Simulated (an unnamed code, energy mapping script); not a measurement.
# FeCl3 monolayer: exchange couplings from total energies, part 2 of 3

How strongly do the moments of FeCl3 monolayer couple under PBE+U (3.82 eV)? The plan is to run several orders and fit a Heisenberg model.

PBE with U = 3.82 eV on Fe d, ortho-atomic projectors; plane waves, U on orthogonalised atomic orbitals unless named otherwise, collinear spin, no spin–orbit coupling.

So far. Step 4 (Order 1: parallel, cell A of 8 atoms): The run ends ferromagnetic.

## (5) Order 2: compensated +−, cell A of 8 atoms

This order reverses 3 of the 3 neighbours at 3.52 Å, 0 of the 6 neighbours at 6.10 Å and 3 of the 3 neighbours at 7.04 Å, counted for an average magnetic atom.

File input.yaml:

```yaml
crystal:
  lattice:
    - [6.100388011, 0.0, 0.0]
    - [-3.050194006, 5.28309099, 0.0]
    - [0.0, 0.0, 17.726677]
  atoms:
    - { symbol: Fe, position: [0.666667, 0.333333, 0.499727], spin: 4.0 }
    - { symbol: Cl, position: [0.359889, 0.9998, 0.576909] }
    - { symbol: Cl, position: [0.0002, 0.360088, 0.576909] }
    - { symbol: Cl, position: [0.639912, 0.640111, 0.576909] }
    - { symbol: Cl, position: [0.999809333, 0.641586667, 0.423091] }
    - { symbol: Cl, position: [0.641778333, 0.000190667, 0.423091] }
    - { symbol: Cl, position: [0.358413333, 0.358221667, 0.423091] }
    - { symbol: Fe, position: [0.333333667, 0.666666333, 0.499892], spin: -4.0 }
magnetization:
  spin_polarized: true
kpoints:
  mp_grid: { grid: [6, 6, 1] }
hamiltonian:
  xc: pbe
  hubbard:
    sites:
      - { species: Fe, l: d, u_eff: 3.82 }
      - { site: 0, l: d, u_eff: 3.82, starting_ns: [{ spin: up, occupation_matrix: fe1_major }, { spin: down, occupation_matrix: fe1_minor }] }
      - { site: 7, l: d, u_eff: 3.82, starting_ns: [{ spin: up, occupation_matrix: fe8_minor }, { spin: down, occupation_matrix: fe8_major }] }
    projectors: ortho-atomic
    occupation_matrices:
      fe1_major:
        matrix:
          - [0.998, 0.0, 0.0, 0.0, 0.0]
          - [0.0, 0.997, 0.0, 0.001, 0.0]
          - [0.0, 0.0, 0.997, 0.0, -0.001]
          - [0.0, 0.001, 0.0, 0.998, 0.0]
          - [0.0, 0.0, -0.001, 0.0, 0.998]
      fe1_minor:
        matrix:
          - [0.073, 0.0, 0.0, 0.0, 0.0]
          - [0.0, 0.297, 0.0, -0.147, -0.001]
          - [0.0, 0.0, 0.297, -0.001, 0.147]
          - [0.0, -0.147, -0.001, 0.186, 0.0]
          - [0.0, -0.001, 0.147, 0.0, 0.186]
      fe8_major:
        matrix:
          - [0.998, 0.0, 0.0, 0.0, 0.0]
          - [0.0, 0.997, 0.0, 0.001, 0.0]
          - [0.0, 0.0, 0.997, 0.0, -0.001]
          - [0.0, 0.001, 0.0, 0.998, 0.0]
          - [0.0, 0.0, -0.001, 0.0, 0.998]
      fe8_minor:
        matrix:
          - [0.073, 0.0, 0.0, 0.0, 0.0]
          - [0.0, 0.297, 0.0, -0.147, 0.001]
          - [0.0, 0.0, 0.297, 0.001, 0.147]
          - [0.0, -0.147, 0.001, 0.186, 0.0]
          - [0.0, 0.001, 0.147, 0.0, 0.186]
scf:
  occupations: { method: fermi_dirac, width: 0.07 }
output:
  eigenvalues: true
  write_density: true
  write_potential: true
  elf: true
  volumetric_format: npy
```

Run with:

```sh
> dft run input.yaml --threads 4 --pin off --max-ram 8192MiB --backend cpu --events-out ev --progress --plain --runs-dir out
```

Numbers of over 12 decimals in the logs are rounded to 6 here.

What it wrote:

```text
[...]
Crystal: 8 atoms, lattice volume = 571.311 Å³
Basis set: ecut = 420 eV, 11153 PW (Γ)
Bands: 50, of which v1, the nominal top of the filled ones, is band 37 counted from 1 (36 counted from 0)
Symmetry: 3 space group operations
[...]
k-points: 8 of 36 (time reversal used)
[...]
Starting moments: Σ|m| = 8 μB on 2 of 8 sites
Starting magnetic order: compensated ferrimagnet; no operation exchanges its spin sublattices
[...]
SCF iter   1: F=—  HF=-15441.715812 eV  |F-HF|=—  |Δ(HF+E_count)|=         —  Δρ=2.48e-2 (↑2.48e-2 ↓2.48e-2)  dr2=9.95e0  dr2_m=1.65e0  M=0.000 μB ∫|m|=9.286 μB  β_m=1.00  ethr=3.10e-3  ⟨swp⟩=7.7  Hψ=3630  notcnv=0  defer=18
[...]
SCF iter  16: F=-15440.687055 eV  HF=-15440.687055 eV  |F-HF|=1.56e-10  |Δ(HF+E_count)|=   8.79e-8  Δρ=4.30e-7 (↑3.11e-7 ↓4.30e-7)  dr2=5.09e-10  dr2_m=5.79e-10  M=-0.000 μB ∫|m|=8.975 μB  ethr=1.35e-10  ⟨swp⟩=1.0  Hψ=2160  notcnv=0
SCF 1 converged in 16 iterations: F = -15440.687055 eV  dr2 = 5.09e-10
[...]
SCF converged after 16 iterations
Magnetization: -0.0000 μB (37.0000 up, 37.0000 down)
Absolute magnetization: 8.9710 μB (∫|ρ↑−ρ↓|, with the PAW one-centre terms)
[...]
Per-site moments (μB) at R_I (Å): [(3.946577, 0.983987), (-0.000741125, 0.984049), (-0.000741125, 0.984049), (-0.000741125, 0.984049), (0.000741631, 0.983987), (0.000741631, 0.983987), (0.000741631, 0.983987), (-3.946629, 0.984049)]
Free energy (F): -15440.687055 eV
[...]
Internal energy: -15440.687052 eV  (E = F + TS)
E sigma→0 (E₀):  -15440.687053 eV
Entropy (-TS):   -0.000003 eV (-0.000 meV/atom)
Fermi energy:    -3.239619 eV
[...]
--- Specified on-site occupations, and those of the state reported ---
  electrons in the specified blocks: 12.0540 specified, 12.0500 found
[...]
--- Band table (eV; the first three rows and the last of 16) ---
  k-point 0 ↑: bands = [... 33 lower, -4.6286, -4.6286, -4.2365, -4.2365, -2.1631, -2.1631, -2.1598, -1.9697, ... 9 higher]
  k-point 1 ↑: bands = [... 33 lower, -4.8401, -4.6696, -4.2840, -4.2636, -2.1658, -2.1319, -2.1206, -2.0353, ... 9 higher]
  k-point 2 ↑: bands = [... 33 lower, -4.7822, -4.6343, -4.3338, -4.3270, -2.1840, -2.1611, -2.0941, -2.0327, ... 9 higher]
  k-point 7 ↓: bands = [... 33 lower, -4.8214, -4.7232, -4.3048, -4.2423, -2.1779, -2.1191, -2.0917, -2.0403, ... 9 higher]
Occupation matrices written to <dir>
```

Wall time 20 s (4 threads of Arm Neoverse V1, shared host); peak memory 1.3 GiB.

Spin moment in the sphere by atom:

| atom | spin moment in the sphere (μB) |
| --- | --- |
| Fe1 | 3.95 |
| Cl2 | 0.00 |
| Cl3 | 0.00 |
| Cl4 | 0.00 |
| Cl5 | 0.00 |
| Cl6 | 0.00 |
| Cl7 | 0.00 |
| Fe8 | -3.95 |

The run ends antiferromagnetic, 1.41 meV a magnetic atom below the parallel order of its cell.

Spin density in the ca plane at fractional y = 0.333, with atoms of Fe and Cl within 0.2 Å of it.

Ten even steps from '0' (-0.1 e/Å³) to '9' (6.7 e/Å³), each cell a mean:
```
00000000000000000000000000000000000000000000
00000000000000000000000000000000000000000000
00000000000000000000000000000000000000000000
00000000000000000000022000000000000000000000
00000000000000000000169300000000000000000000
00000000000000000000046200000000000000000000
00000000000000000000001000000000000000000000
00000000000000000000000000000000000000000000
00000000000000000000000000000000000000000000
00000000000000000000000000000000000000000000
00000000000000000000000000000000000000000000
00000000000000000000000000000000000000000000
00000000000000000000000000000000000000000000
00000000000000000000000000000000000000000000
00000000000000000000000000000000000000000000
```
Columns run along c (17.7 Å), rows up along a (6.1 Å). Atoms in or near the plane, at fractional coordinates: Fe at (0.50, 0.67), Cl at (0.58, 0.00), Cl at (0.42, 0.36).

ELF in the ca plane at fractional y = 0.333, with atoms of Fe and Cl within 0.2 Å of it. It is the smooth field of the valence electrons, not physical close to the nuclei.

Values, 8 rows by 16 columns, each cell a mean:
```
0.00 0.00 0.00 0.00 0.00 0.01 0.05 0.07 0.64 0.77 0.64 0.08 0.00 0.00 0.00 0.00
0.00 0.00 0.00 0.00 0.00 0.01 0.06 0.15 0.33 0.54 0.24 0.01 0.00 0.00 0.00 0.00
0.00 0.00 0.00 0.00 0.00 0.01 0.05 0.38 0.51 0.07 0.01 0.00 0.00 0.00 0.00 0.00
0.00 0.00 0.00 0.00 0.01 0.14 0.47 0.35 0.21 0.08 0.01 0.00 0.00 0.00 0.00 0.00
0.00 0.00 0.00 0.00 0.04 0.51 0.79 0.70 0.11 0.06 0.01 0.00 0.00 0.00 0.00 0.00
0.00 0.00 0.00 0.00 0.04 0.54 0.78 0.75 0.11 0.04 0.01 0.00 0.00 0.00 0.00 0.00
0.00 0.00 0.00 0.00 0.01 0.23 0.64 0.47 0.32 0.61 0.27 0.02 0.00 0.00 0.00 0.00
0.00 0.00 0.00 0.00 0.00 0.01 0.04 0.06 0.68 0.77 0.64 0.08 0.00 0.00 0.00 0.00
```
Columns run along c (17.7 Å), rows up along a (6.1 Å). Atoms in or near the plane, at fractional coordinates: Fe at (0.50, 0.67), Cl at (0.58, 0.00), Cl at (0.42, 0.36).

## (6) Order 3: parallel, cell B of 16 atoms

A new cell needs its own zero of energy.

File input.yaml:

```yaml
crystal:
  lattice:
    - [6.100388011, 0.0, 0.0]
    - [-6.100388012, 10.56618198, 0.0]
    - [0.0, 0.0, 17.726677]
  atoms:
    - { symbol: Fe, position: [0.666667, 0.1666665, 0.499727], spin: 4.0 }
    - { symbol: Fe, position: [0.666667, 0.6666665, 0.499727], spin: 4.0 }
    - { symbol: Cl, position: [0.359889, 0.4999, 0.576909] }
    - { symbol: Cl, position: [0.359889, 0.9999, 0.576909] }
    - { symbol: Cl, position: [0.0002, 0.180044, 0.576909] }
    - { symbol: Cl, position: [0.0002, 0.680044, 0.576909] }
    - { symbol: Cl, position: [0.639912, 0.3200555, 0.576909] }
    - { symbol: Cl, position: [0.639912, 0.8200555, 0.576909] }
    - { symbol: Cl, position: [0.999809333, 0.320793334, 0.423091] }
    - { symbol: Cl, position: [0.999809333, 0.820793334, 0.423091] }
    - { symbol: Cl, position: [0.641778333, 9.5334e-05, 0.423091] }
    - { symbol: Cl, position: [0.641778333, 0.500095334, 0.423091] }
    - { symbol: Cl, position: [0.358413333, 0.179110834, 0.423091] }
    - { symbol: Cl, position: [0.358413333, 0.679110834, 0.423091] }
    - { symbol: Fe, position: [0.333333667, 0.333333166, 0.499892], spin: 4.0 }
    - { symbol: Fe, position: [0.333333667, 0.833333166, 0.499892], spin: 4.0 }
magnetization:
  spin_polarized: true
kpoints:
  mp_grid: { grid: [6, 3, 1] }
hamiltonian:
  xc: pbe
  hubbard:
    sites:
      - { species: Fe, l: d, u_eff: 3.82 }
      - { site: 0, l: d, u_eff: 3.82, starting_ns: [{ spin: up, occupation_matrix: fe1_major }, { spin: down, occupation_matrix: fe1_minor }] }
      - { site: 1, l: d, u_eff: 3.82, starting_ns: [{ spin: up, occupation_matrix: fe1_major }, { spin: down, occupation_matrix: fe1_minor }] }
      - { site: 14, l: d, u_eff: 3.82, starting_ns: [{ spin: up, occupation_matrix: fe8_major }, { spin: down, occupation_matrix: fe8_minor }] }
      - { site: 15, l: d, u_eff: 3.82, starting_ns: [{ spin: up, occupation_matrix: fe8_major }, { spin: down, occupation_matrix: fe8_minor }] }
    projectors: ortho-atomic
    occupation_matrices:
      fe1_major:
        matrix:
          - [0.998, 0.0, 0.0, 0.0, 0.0]
          - [0.0, 0.997, 0.0, 0.001, 0.0]
          - [0.0, 0.0, 0.997, 0.0, -0.001]
          - [0.0, 0.001, 0.0, 0.998, 0.0]
          - [0.0, 0.0, -0.001, 0.0, 0.998]
      fe1_minor:
        matrix:
          - [0.073, 0.0, 0.0, 0.0, 0.0]
          - [0.0, 0.297, 0.0, -0.147, -0.001]
          - [0.0, 0.0, 0.297, -0.001, 0.147]
          - [0.0, -0.147, -0.001, 0.186, 0.0]
          - [0.0, -0.001, 0.147, 0.0, 0.186]
      fe8_major:
        matrix:
          - [0.998, 0.0, 0.0, 0.0, 0.0]
          - [0.0, 0.997, 0.0, 0.001, 0.0]
          - [0.0, 0.0, 0.997, 0.0, -0.001]
          - [0.0, 0.001, 0.0, 0.998, 0.0]
          - [0.0, 0.0, -0.001, 0.0, 0.998]
      fe8_minor:
        matrix:
          - [0.073, 0.0, 0.0, 0.0, 0.0]
          - [0.0, 0.297, 0.0, -0.147, 0.001]
          - [0.0, 0.0, 0.297, 0.001, 0.147]
          - [0.0, -0.147, 0.001, 0.186, 0.0]
          - [0.0, 0.001, 0.147, 0.0, 0.186]
scf:
  occupations: { method: fermi_dirac, width: 0.07 }
output:
  eigenvalues: true
```

What it wrote:

```text
[...]
Crystal: 16 atoms, lattice volume = 1142.623 Å³
Basis set: ecut = 420 eV, 22317 PW (Γ)
Bands: 99, of which v1, the nominal top of the filled ones, is band 74 counted from 1 (73 counted from 0)
Symmetry: 2 space group operations
[...]
k-points: 10 of 18 (time reversal used)
[...]
Starting moments: Σ|m| = 16 μB on 4 of 16 sites
[...]
k-point 1 ↑: bands = [... 70 lower, -5.0640, -4.9737, -4.9390, -4.9116, -4.7394, -4.7150, -4.4896, -4.4802, ... 21 higher]
  k-point 2 ↑: bands = [... 70 lower, -5.0508, -4.9737, -4.9116, -4.8880, -4.8274, -4.7394, -4.4802, -4.4670, ... 21 higher]
  k-point 9 ↓: bands = [... 70 lower, -2.2030, -2.2023, -2.1412, -2.1410, -2.0006, -2.0002, -1.9132, -1.9130, ... 21 higher]
Occupation matrices written to <dir>
[key lines of the parts left out:]
SCF converged after 16 iterations
Magnetization: 20.0000 μB (84.0000 up, 64.0000 down)
Free energy (F): -30881.368475 eV
Fermi energy:    -3.284733 eV
```

Wall time 1.7 min (4 threads); peak memory 3.4 GiB.

The run ends ferromagnetic. For each magnetic atom its energy differs from the parallel run of the first cell by 0.00 meV, an error that one common reference would have brought in.

## (7) Order 4: compensated +−+−, cell B of 16 atoms

This order reverses 1 of the 3 neighbours at 3.52 Å, 4 of the 6 neighbours at 6.10 Å and 3 of the 3 neighbours at 7.04 Å, counted for an average magnetic atom.

Edit input.yaml of step 6 so:

```diff
@@ -7,3 +7,3 @@
     - { symbol: Fe, position: [0.666667, 0.1666665, 0.499727], spin: 4.0 }
-    - { symbol: Fe, position: [0.666667, 0.6666665, 0.499727], spin: 4.0 }
+    - { symbol: Fe, position: [0.666667, 0.6666665, 0.499727], spin: -4.0 }
     - { symbol: Cl, position: [0.359889, 0.4999, 0.576909] }
@@ -21,3 +21,3 @@
     - { symbol: Fe, position: [0.333333667, 0.333333166, 0.499892], spin: 4.0 }
-    - { symbol: Fe, position: [0.333333667, 0.833333166, 0.499892], spin: 4.0 }
+    - { symbol: Fe, position: [0.333333667, 0.833333166, 0.499892], spin: -4.0 }
 magnetization:
@@ -32,5 +32,5 @@
       - { site: 0, l: d, u_eff: 3.82, starting_ns: [{ spin: up, occupation_matrix: fe1_major }, { spin: down, occupation_matrix: fe1_minor }] }
-      - { site: 1, l: d, u_eff: 3.82, starting_ns: [{ spin: up, occupation_matrix: fe1_major }, { spin: down, occupation_matrix: fe1_minor }] }
+      - { site: 1, l: d, u_eff: 3.82, starting_ns: [{ spin: up, occupation_matrix: fe1_minor }, { spin: down, occupation_matrix: fe1_major }] }
       - { site: 14, l: d, u_eff: 3.82, starting_ns: [{ spin: up, occupation_matrix: fe8_major }, { spin: down, occupation_matrix: fe8_minor }] }
-      - { site: 15, l: d, u_eff: 3.82, starting_ns: [{ spin: up, occupation_matrix: fe8_major }, { spin: down, occupation_matrix: fe8_minor }] }
+      - { site: 15, l: d, u_eff: 3.82, starting_ns: [{ spin: up, occupation_matrix: fe8_minor }, { spin: down, occupation_matrix: fe8_major }] }
     projectors: ortho-atomic
```

What it wrote:

```text
[...]
Crystal: 16 atoms, lattice volume = 1142.623 Å³
Basis set: ecut = 420 eV, 22317 PW (Γ)
Bands: 99, of which v1, the nominal top of the filled ones, is band 74 counted from 1 (73 counted from 0)
Symmetry: 1 space group operations
[...]
k-points: 10 of 18 (time reversal used)
[...]
Starting moments: Σ|m| = 16 μB on 4 of 16 sites
[...]
k-point 1 ↑: bands = [... 70 lower, -4.4712, -4.3634, -4.2852, -4.2002, -2.2760, -2.2518, -2.2318, -2.2029, ... 21 higher]
  k-point 2 ↑: bands = [... 70 lower, -4.4525, -4.3683, -4.2607, -4.2332, -2.2769, -2.2506, -2.2044, -2.1770, ... 21 higher]
  k-point 9 ↓: bands = [... 70 lower, -4.4129, -4.4127, -4.2484, -4.2482, -2.3115, -2.3110, -2.2027, -2.2025, ... 21 higher]
Occupation matrices written to <dir>
[key lines of the parts left out:]
SCF converged after 16 iterations
Magnetization: 0.0000 μB (74.0000 up, 74.0000 down)
Free energy (F): -30881.386837 eV
Fermi energy:    -3.272484 eV
```

Wall time 56 s (4 threads); peak memory 3.3 GiB.

The run ends antiferromagnetic, 4.59 meV a magnetic atom below the parallel order of its cell.

[end of part 2 of 3]

[Logs and program files are shortened in this print: banners, set-up blocks, solver, clock and traceback lines can be left out without a mark of their own.]

[Logs are printed without paths, hosts, clocks, repeated set-up lines and the standing remarks that a program may print on its own settings, such as how far it seeks lower states.]

[Hosts, paths, dates, database ids (printed as entryN), source tags and the programs' standing remarks are cut or masked in the printed files.]

[Where a cell is said to come from a database of computed structures, the database is the Materials Project.]
